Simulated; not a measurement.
# FeBr3: which magnetic order is lowest

Does FeBr3 prefer parallel or opposed moments?

Program: an electronic-structure code. Level of theory: PBEsol with U = 4.5 eV on Fe d; plane-wave spin-polarised DFT, collinear, default PAW files, self-consistent single point. Results are calculated unless marked as measured.

## 1. The starting structure

The structure is trigonal, space group R-3 (No. 148). The conventional cell has a = 6.482 Å, b = 6.482 Å, c = 18.952 Å, α = 90.00°, β = 90.00°, γ = 120.00°. Fe has 6 Br at 2.55 Å nearest. Br has 2 Fe at 2.55 Å nearest. Farther neighbours and most contacts between anions are not listed.

## 2. Order 1, typed as ferro ++

The first start has every moment pointing the same way.

The input, input.yaml:

```yaml
crystal:
  lattice:
    - [3.2408178615, 1.8710870647, 6.3174083136]
    - [-3.2408178615, 1.8710870647, 6.3174083136]
    - [0.0, -3.7421741295, 6.3174083136]
  atoms:
    - { symbol: Fe, position: [0.33369938, 0.33369938, 0.33369938], spin: 4.0 }
    - { symbol: Fe, position: [0.66630062, 0.66630062, 0.66630062], spin: 4.0 }
    - { symbol: Br, position: [0.72021008, 0.43463249, 0.0765085] }
    - { symbol: Br, position: [0.0765085, 0.72021008, 0.43463249] }
    - { symbol: Br, position: [0.43463249, 0.0765085, 0.72021008] }
    - { symbol: Br, position: [0.27978992, 0.56536751, 0.9234915] }
    - { symbol: Br, position: [0.9234915, 0.27978992, 0.56536751] }
    - { symbol: Br, position: [0.56536751, 0.9234915, 0.27978992] }
magnetization:
  spin_polarized: true
kpoints:
  mp_grid: { grid: [4, 4, 4] }
hamiltonian:
  xc: pbesol
  hubbard:
    sites: [{ species: Fe, l: d, u_eff: 4.5 }]
    projectors: ortho-atomic
scf:
  occupations: { method: fermi_dirac, width: 0.1 }
checkpoint:
  write: ground.run
  compress: false
  write_wavefunctions: false
  write_every: 100000
output:
  write_density: true
  write_potential: true
  elf: true
  volumetric_format: npy
```

Launch:

```bash
dft run input.yaml --threads 4 --pin off --max-ram 8192MiB --backend cpu --events-out ev --progress --plain --runs-dir out
```

Numbers of over 12 decimals in the logs are rounded to 6 here.

Log:

```text
Engine: dft, aarch64-unknown-linux-gnu
Pseudopotentials: kind: paw
Pseudopotential: Fe, paw, valence charge 16, recommended cutoff 420 eV (normal), Fe.paw
Pseudopotential: Br, paw, valence charge 7, recommended cutoff 420 eV (normal), Br.paw
Functional definition: PBEsol
  exchange = pbesol_x
  correlation = pbesol_c
Crystal: 8 atoms, lattice volume = 229.847 Å³
Basis set: ecut = 420 eV, 4527 PW (Γ)
Bands: 50, of which v1, the nominal top of the filled ones, is band 37 counted from 1 (36 counted from 0)
Symmetry: 6 space group operations
Space group: R-3 (ITA 148), of the structure as read, at distance tolerance 6.1e-5 Å
Magnetic group: BNS 148.17 (UNI 1247), of the structure as read, at distance tolerance 6.1e-5 Å
k-points: 14 of 64
Non-local potential: Fe, projectors of the file, l = 0: 3, l = 1: 2, l = 2: 3, l = 3: 1
Non-local potential: Br, projectors of the file, l = 0: 2, l = 1: 2, l = 2: 2
PAW form: soft (Blöchl's): semilocal exchange-correlation on the pseudo side does not see the compensation charge
PAW frozen core: Fe, regenerated for the run's functional, and the local potential with it (the file was generated under x = pbe(κ = 0.804, μ = 0.219515), c = pbe(β = 0.066725))
PAW frozen core: Br, regenerated for the run's functional, and the local potential with it (the file was generated under x = pbe(κ = 0.804, μ = 0.219515), c = pbe(β = 0.066725))
PAW one-centre angular grid: Fe, 590 points (default); XC on 64 Gauss nodes
PAW one-centre angular grid: Br, 110 points (default); XC on 64 Gauss nodes
Initial density: superposition of atomic densities (chi_scale 0.1, normalization cell, long waves kept (reshape's long-wave potential 0.09 eV rms))
Starting moments: Σ|m| = 8 μB on 2 of 8 sites
Initial wavefunctions: pseudopotential atomic-orbital guess
Functional: x = pbesol(κ = 0.804, μ = 0.123457), c = pbesol(β = 0.046)
SCF iter   1: F=—  HF=-25316.767259 eV  |F-HF|=—  |Δ(HF+E_count)|=         —  Δρ=1.12e-1 (↑1.82e-2 ↓1.12e-1)  dr2=5.84e1  dr2_m=5.04e0  M=6.067 μB ∫|m|=6.096 μB  β_m=0.30  ethr=3.10e-3  ⟨swp⟩=9.5  Hψ=6669  notcnv=0  defer=39
preconditioner: auto → Kerker (q_TF=auto, 2.259 Å⁻¹)  [metal: Δε(μ)=0.002 eV  Ē_g=9.962 eV  σ=0.100 eV  W_gap=0.00  n_scr=46 (ndim 8)  ℏωp=18.7 eV  f_vac=0.057  D(μ)=17.14/eV (n_scr^D=192)]
spin=Collinear: Kerker preconditioning applied to the charge; magnetization (m = ρ↑ − ρ↓) channel mixes plain (no charge-response kernel on spin).
SCF iter   2: F=—  HF=-25317.446979 eV  |F-HF|=—  |Δ(HF+E_count)|=   6.80e-1  Δρ=7.89e-2 (↑2.24e-2 ↓7.89e-2)  dr2=1.53e1  dr2_m=2.57e0  M=10.000 μB ∫|m|=10.003 μB  β_m=1.00  ethr=3.10e-3  ⟨swp⟩=4.0  Hψ=3525  notcnv=0  defer=72
preconditioner: auto → Resta (q_TF=auto, 2.259 Å⁻¹)  ε∞=4.2  [insulator: Δε(μ)=1.637 eV  Ē_g=10.383 eV  σ=0.100 eV  W_gap=1.00  n_scr=46 (ndim 8)  ℏωp=18.7 eV  f_vac=0.044  D(μ)=0.00/eV (n_scr^D=0)  ε∞_Penn≈4.2]
spin=Collinear: Resta preconditioning applied to the charge; magnetization (m = ρ↑ − ρ↓) channel mixes plain (no charge-response kernel on spin).
SCF iter   3: F=—  HF=-25315.288878 eV  |F-HF|=—  |Δ(HF+E_count)|=    2.16e0  Δρ=2.95e-2 (↑2.56e-2 ↓2.95e-2)  dr2=6.07e0  dr2_m=1.46e-2  M=9.999 μB ∫|m|=10.008 μB  β_m=0.30  ethr=3.10e-3  ⟨swp⟩=3.2  Hψ=3097  notcnv=0  defer=72
SCF iter   4: F=—  HF=-25315.170644 eV  |F-HF|=—  |Δ(HF+E_count)|=   1.18e-1  Δρ=1.91e-2 (↑7.12e-3 ↓1.91e-2)  dr2=7.09e-1  dr2_m=2.63e-1  M=9.889 μB ∫|m|=9.898 μB  β_m=0.30  ethr=3.10e-3  ⟨swp⟩=3.3  Hψ=3189  notcnv=0  defer=67
SCF iter   5: F=—  HF=-25315.469861 eV  |F-HF|=—  |Δ(HF+E_count)|=   2.99e-1  Δρ=4.40e-3 (↑4.40e-3 ↓3.90e-3)  dr2=4.62e-2  dr2_m=3.03e-2  M=9.988 μB ∫|m|=9.998 μB  β_m=1.00  ethr=9.57e-4  ⟨swp⟩=3.1  Hψ=2662  notcnv=0  defer=69
SCF iter   6: F=—  HF=-25315.710207 eV  |F-HF|=—  |Δ(HF+E_count)|=   2.40e-1  Δρ=2.08e-3 (↑1.89e-3 ↓2.08e-3)  dr2=2.95e-2  dr2_m=1.56e-3  M=9.995 μB ∫|m|=10.009 μB  β_m=0.30  ethr=6.24e-5  ⟨swp⟩=2.3  Hψ=2322  notcnv=0  defer=69
SCF iter   7: F=—  HF=-25315.823302 eV  |F-HF|=—  |Δ(HF+E_count)|=   1.13e-1  Δρ=2.14e-3 (↑2.14e-3 ↓9.80e-4)  dr2=3.33e-3  dr2_m=4.09e-3  M=9.996 μB ∫|m|=10.011 μB  β_m=0.30  ethr=3.99e-5  ⟨swp⟩=2.5  Hψ=2396  notcnv=0  defer=69
Mixer restart at iter 7: flushing history
spin-set hold released at iteration 7 (site moments contracting): the magnetisation degrees of freedom join the quasi-Newton model from the next iteration; the mixer history was flushed
SCF iter   8: F=—  HF=-25315.889789 eV  |F-HF|=—  |Δ(HF+E_count)|=   6.65e-2  Δρ=2.89e-3 (↑1.23e-3 ↓2.89e-3)  dr2=1.43e-2  dr2_m=7.79e-3  M=9.997 μB ∫|m|=10.011 μB  β_m=0.65  ethr=4.50e-6  ⟨swp⟩=2.0  Hψ=2479  notcnv=0  defer=69
SCF iter   9: F=—  HF=-25315.968124 eV  |F-HF|=—  |Δ(HF+E_count)|=   7.83e-2  Δρ=1.46e-3 (↑9.83e-4 ↓1.46e-3)  dr2=1.41e-3  dr2_m=2.46e-3  M=9.998 μB ∫|m|=10.013 μB  β_m=0.82  ethr=4.50e-6  ⟨swp⟩=2.0  Hψ=2708  notcnv=0  defer=69
[...]
SCF 1 converged in 15 iterations: F = -25316.004717 eV  dr2 = 1.21e-8
  greatest PAW one-centre occupation: 1.003 electrons in one spin orbital (limit 2), on the Fe atom at site 1 (counted from 0), in its partial waves of l = 1
Symmetry: 2 space group operations
k-points: 36 of 64
Initial density: read from a saved state, or passed on in memory by an earlier SCF of this step, an earlier step, the calling program or the single point that the run made first
Starting moments: Σ|m| = 8 μB on 2 of 8 sites; this step starts from the density that it was given
[...]
preconditioner: auto → Resta (q_TF=auto, 2.259 Å⁻¹)  ε∞=4.2  [insulator: Δε(μ)=0.367 eV  Ē_g=10.419 eV  σ=0.100 eV  W_gap=0.72  n_scr=46 (ndim 8)  ℏωp=18.7 eV  f_vac=0.073  D(μ)=1.49/eV (n_scr^D=2)  ε∞_Penn≈4.2]
spin=Collinear: Resta preconditioning applied to the charge; magnetization (m = ρ↑ − ρ↓) channel mixes plain (no charge-response kernel on spin).
[...]
SCF iter   4: F=—  HF=-25316.004700 eV  |F-HF|=—  |Δ(HF+E_count)|=   2.25e-4  Δρ=1.05e-4 (↑3.70e-5 ↓1.05e-4)  dr2=4.93e-5  dr2_m=4.30e-6  M=9.998 μB ∫|m|=10.013 μB  ethr=1.35e-6  ⟨swp⟩=1.0  Hψ=7706  notcnv=0
SCF iter   5: F=—  HF=-25316.004717 eV  |F-HF|=—  |Δ(HF+E_count)|=   1.74e-5  Δρ=4.98e-6 (↑4.98e-6 ↓3.84e-6)  dr2=2.13e-7  dr2_m=8.58e-9  M=9.998 μB ∫|m|=10.013 μB  ethr=6.66e-8  ⟨swp⟩=1.0  Hψ=7488  notcnv=0
SCF iter   6: F=-25316.004717 eV  HF=-25316.004717 eV  |F-HF|=6.34e-9  |Δ(HF+E_count)|=   8.67e-9  Δρ=7.46e-7 (↑7.46e-7 ↓5.72e-7)  dr2=7.64e-9  dr2_m=1.84e-10  M=9.998 μB ∫|m|=10.013 μB  ethr=1.35e-10  ⟨swp⟩=1.0  Hψ=10587  notcnv=0
SCF iter   7: F=-25316.004717 eV  HF=-25316.004717 eV  |F-HF|=6.04e-9  |Δ(HF+E_count)|=  1.60e-10  Δρ=7.41e-7 (↑7.41e-7 ↓5.59e-7)  dr2=7.31e-9  dr2_m=1.92e-10  M=9.998 μB ∫|m|=10.013 μB  ethr=1.03e-11  ⟨swp⟩=1.0  Hψ=14309  notcnv=0
SCF 2 converged in 7 iterations: F = -25316.004717 eV  dr2 = 7.31e-9
SCF iter   1: F=—  HF=-25315.016699 eV  |F-HF|=—  |Δ(HF+E_count)|=         —  Δρ=2.16e-2 (↑6.08e-4 ↓2.16e-2)  dr2=4.55e-1  dr2_m=2.49e-1  M=9.863 μB ∫|m|=9.877 μB  ethr=1.35e-6  ⟨swp⟩=1.1  Hψ=31274  notcnv=0
preconditioner: auto → Resta (q_TF=auto, 2.259 Å⁻¹)  ε∞=4.2  [insulator: Δε(μ)=0.365 eV  Ē_g=10.419 eV  σ=0.100 eV  W_gap=0.72  n_scr=46 (ndim 8)  ℏωp=18.7 eV  f_vac=0.073  D(μ)=1.49/eV (n_scr^D=2)  ε∞_Penn≈4.2]
spin=Collinear: Resta preconditioning applied to the charge; magnetization (m = ρ↑ − ρ↓) channel mixes plain (no charge-response kernel on spin).
SCF iter   2: F=—  HF=-25316.031724 eV  |F-HF|=—  |Δ(HF+E_count)|=         —  Δρ=7.73e-3 (↑1.76e-3 ↓7.73e-3)  dr2=3.18e-1  dr2_m=1.99e-2  M=9.998 μB ∫|m|=10.013 μB  ethr=1.35e-6  ⟨swp⟩=1.1  Hψ=16094  notcnv=0
SCF iter   3: F=—  HF=-25316.004677 eV  |F-HF|=—  |Δ(HF+E_count)|=   2.70e-2  Δρ=5.30e-4 (↑2.92e-4 ↓5.30e-4)  dr2=1.23e-3  dr2_m=8.10e-5  M=9.997 μB ∫|m|=10.012 μB  ethr=1.35e-6  ⟨swp⟩=1.6  Hψ=11103  notcnv=0
SCF iter   4: F=—  HF=-25316.004716 eV  |F-HF|=—  |Δ(HF+E_count)|=   3.93e-5  Δρ=2.00e-5 (↑1.08e-5 ↓2.00e-5)  dr2=1.90e-6  dr2_m=2.91e-7  M=9.998 μB ∫|m|=10.013 μB  ethr=1.35e-6  ⟨swp⟩=1.0  Hψ=7832  notcnv=0
SCF iter   5: F=-25316.004717 eV  HF=-25316.004717 eV  |F-HF|=1.96e-8  |Δ(HF+E_count)|=   1.10e-6  Δρ=1.86e-6 (↑1.86e-6 ↓1.60e-6)  dr2=2.35e-8  dr2_m=1.03e-9  M=9.998 μB ∫|m|=10.013 μB  ethr=1.35e-10  ⟨swp⟩=2.8  Hψ=11677  notcnv=0
SCF iter   6: F=-25316.004717 eV  HF=-25316.004717 eV  |F-HF|=1.94e-8  |Δ(HF+E_count)|=  2.18e-10  Δρ=1.86e-6 (↑1.86e-6 ↓1.61e-6)  dr2=2.33e-8  dr2_m=1.04e-9  M=9.998 μB ∫|m|=10.013 μB  ethr=3.18e-11  ⟨swp⟩=1.0  Hψ=14636  notcnv=0
SCF 3 converged in 6 iterations: F = -25316.004717 eV  dr2 = 2.33e-8
an SCF from another whole filling of 2 corrected shells (2 electrons), with 4 of the crystal's symmetry operations given up (36 k-points in place of 14), reached no lower state that the run goes on to. This is no proof of a minimum. Whole fillings of corrected shells: 2 of 2 tried, 0 with no close
SCF converged after 15 iterations
Magnetization: 9.9976 μB (41.9988 up, 32.0012 down)
Absolute magnetization: 10.0051 μB (∫|ρ↑−ρ↓|, with the PAW one-centre terms)
Spin contamination: 0.0125 ħ² per cell (⟨S²⟩ above its minimum at these occupations)
Per-site moments (μB) at R_I (Å): [(3.900712, 1.050555), (3.900712, 1.050555), (0.225011, 1.050555), (0.225011, 1.050555), (0.225011, 1.050555), (0.225011, 1.050555), (0.225011, 1.050555), (0.225011, 1.050555)]
Free energy (F): -25316.004717 eV
Harris-Foulkes:  -25316.004717 eV  (|F-HF|=1.46e-10)
Internal energy: -25316.002330 eV  (E = F + TS)
E sigma→0 (E₀):  -25316.003523 eV
Entropy (-TS):   -0.002387 eV (-0.298 meV/atom)
Fermi energy:    3.654139 eV
--- Per-component energies (eV) ---
  E_band       = -1079.640598
  E_kinetic    = 1468.349754
  E_local      = -9899.582898  (includes V_loc(G=0)·N_el)
  E_nonlocal   = 880.478987
  E_hartree    = 4036.203407
  E_xc         = -1791.898749
  E_vxc        = -910.712733  (∫ρ·V_xc dr)
  E_hubbard    = 3.084015  (on-site DFT+U / exact-exchange correction)
  E_vhub       = -21.323868  (the Hubbard potential's part of the band-sum identity)
  E_paw        = -15891.828767  (= ΣΔE_a)
  E_vpaw       = -669.248804  (= ΣTr[D̂ρ^β])
  E_aug_tail   = 0.001506  (compensation charges beyond the density's cutoff)
  E_ewald      = -4121.721610
  E_core_change = 0.912025  (= ΣΔE_core)
  E_smearing   = -0.002387  (= −TS)
  E_closure    = -0.000000  (closes the sum)
  Σ components = -25316.004717   (vs F -25316.004717, Δ=0.00e0)
--- Band table (eV; the first three rows and the last of 28) ---
  k-point 0 ↑: bands = [... 33 lower, 2.3047, 2.3047, 2.5428, 2.5428, 2.6021, 2.7809, 2.7809, 2.9786, ... 9 higher]
  k-point 1 ↑: bands = [... 33 lower, 1.9388, 2.0660, 2.2023, 2.4673, 2.5919, 2.6740, 2.6906, 2.8392, ... 9 higher]
  k-point 2 ↑: bands = [... 33 lower, 1.7814, 1.9490, 2.1216, 2.4140, 2.5640, 2.6633, 2.6783, 2.7405, ... 9 higher]
  k-point 13 ↓: bands = [... 33 lower, 4.3890, 4.5560, 4.5560, 5.0010, 5.1144, 5.2004, 5.2004, 5.2320, ... 9 higher]
Occupation matrices written to <dir>
```

The job ended after 2.6 min (4 threads of Arm Neoverse V2, shared host; peak memory 2.1 GiB).

Site moment by atom:

| atom | site moment (μB) |
| --- | --- |
| Fe1 | 3.90 |
| Fe2 | 3.90 |
| Br3 | 0.23 |
| Br4 | 0.23 |
| Br5 | 0.23 |
| Br6 | 0.23 |
| Br7 | 0.23 |
| Br8 | 0.23 |

The run ends ferromagnetic, with moments up to 3.90 μB.

Spin density in the ac plane of the conventional cell at fractional y = 0.000, with atoms of Fe and Br within 0.2 Å of it.

Ten even steps from '0' (0.0 e/Å³) to '9' (4.8 e/Å³), each cell a mean:
```
000000000000000000
000000000000000000
000000000000000000
000000000000000000
000000000000000000
000000000000000000
000000000000000000
930000000000000016
620000000000000004
000000000000000000
000000000000000000
000000000000000000
000000000000000000
000000000000000000
000000000000000000
930000000000000017
620000000000000004
000000000000000000
000000000000000000
000000000000000000
000000000000000000
000000000000000000
000000000000000000
000000000000000000
```
Columns run along a (6.5 Å), rows up along c (19.0 Å), edges of the conventional cell, whose origin can differ from the input's. Atoms in or near the plane, at fractional coordinates: Fe at (0.00, 0.67), Fe at (0.00, 0.33), Br at (0.67, 0.26), Br at (0.64, 0.92), Br at (0.69, 0.59), Br at (0.33, 0.74), Br at (0.36, 0.08), Br at (0.31, 0.41).

Valence density in the ac plane of the conventional cell at fractional y = 0.000, with atoms of Fe and Br within 0.2 Å of it. It is the smooth field of the valence electrons, not physical close to the nuclei.

Ten steps, logarithmic in the rise over the least value, from '_' (0 e/Å³) to '@' (17 e/Å³), each cell a mean:
```
________________..::------::..______
________________::--==----==--..____
________________..--==--==--::..____
____________________........________
______....::::....__________________
____..--==----==--..________________
::::::--==----==--..__________....::
@@##--::::::::::..__________..::++@@
@@**--..__________..::------::::++%%
......__________..::==----====::....
__________________::----------..____
______________________......________
________..::::....__________________
____..--==----==--..________________
::::::--==----==--..__________....::
@@##--::::::::::..__________..::++@@
%%**--..__________..::------::::++%%
......__________..::==----====::....
__________________..----------..____
______________________......________
________....::::..__________________
______::--==--====::..______________
______::--==----==::..______________
________..::::::::....______________
```
Columns run along a (6.5 Å), rows up along c (19.0 Å), edges of the conventional cell, whose origin can differ from the input's. Atoms in or near the plane, at fractional coordinates: Fe at (0.00, 0.67), Fe at (0.00, 0.33), Br at (0.67, 0.26), Br at (0.64, 0.92), Br at (0.69, 0.59), Br at (0.33, 0.74), Br at (0.36, 0.08), Br at (0.31, 0.41).

ELF in the ac plane of the conventional cell at fractional y = 0.000, with atoms of Fe and Br within 0.2 Å of it. It is the smooth field of the valence electrons, not physical close to the nuclei.

Values, 13 rows by 16 columns, each cell a mean:
```
0.01 0.01 0.02 0.02 0.04 0.06 0.17 0.44 0.64 0.54 0.45 0.64 0.78 0.63 0.25 0.02
0.01 0.01 0.01 0.01 0.02 0.02 0.16 0.51 0.74 0.70 0.60 0.68 0.72 0.55 0.20 0.02
0.02 0.09 0.37 0.58 0.64 0.63 0.60 0.47 0.24 0.09 0.08 0.06 0.04 0.03 0.02 0.02
0.18 0.26 0.57 0.78 0.49 0.35 0.66 0.80 0.51 0.12 0.03 0.04 0.08 0.10 0.12 0.17
0.56 0.36 0.14 0.17 0.23 0.24 0.21 0.22 0.38 0.53 0.55 0.53 0.51 0.34 0.29 0.50
0.06 0.07 0.08 0.07 0.04 0.02 0.05 0.35 0.76 0.79 0.44 0.41 0.75 0.77 0.38 0.09
0.01 0.03 0.15 0.28 0.38 0.41 0.36 0.24 0.17 0.22 0.30 0.30 0.23 0.14 0.04 0.01
0.07 0.22 0.66 0.83 0.49 0.34 0.65 0.83 0.57 0.13 0.02 0.04 0.07 0.08 0.08 0.07
0.60 0.40 0.21 0.37 0.47 0.49 0.47 0.37 0.26 0.27 0.32 0.32 0.27 0.16 0.26 0.54
0.12 0.11 0.10 0.09 0.05 0.03 0.05 0.36 0.77 0.79 0.39 0.35 0.73 0.75 0.37 0.15
0.01 0.02 0.03 0.05 0.10 0.14 0.14 0.16 0.31 0.47 0.56 0.58 0.54 0.39 0.14 0.02
0.01 0.11 0.51 0.75 0.75 0.55 0.59 0.79 0.70 0.35 0.05 0.01 0.01 0.01 0.01 0.01
0.01 0.09 0.43 0.65 0.70 0.53 0.50 0.59 0.46 0.25 0.11 0.09 0.05 0.02 0.01 0.01
```
Columns run along a (6.5 Å), rows up along c (19.0 Å), edges of the conventional cell, whose origin can differ from the input's. Atoms in or near the plane, at fractional coordinates: Fe at (0.00, 0.67), Fe at (0.00, 0.33), Br at (0.67, 0.26), Br at (0.64, 0.92), Br at (0.69, 0.59), Br at (0.33, 0.74), Br at (0.36, 0.08), Br at (0.31, 0.41).

(Part 1 of 3 ends here.)

[Logs and program files are shortened in this print: banners, set-up blocks, solver, clock and traceback lines can be left out without a mark of their own.]

[Logs are printed without paths, hosts, clocks, repeated set-up lines and the standing remarks that a program may print on its own settings, such as how far it seeks lower states.]

[Hosts, paths, dates, database ids (printed as entryN), source tags and the programs' standing remarks are cut or masked in the printed files.]

[Where a cell is said to come from a database of computed structures, the database is the Materials Project.]
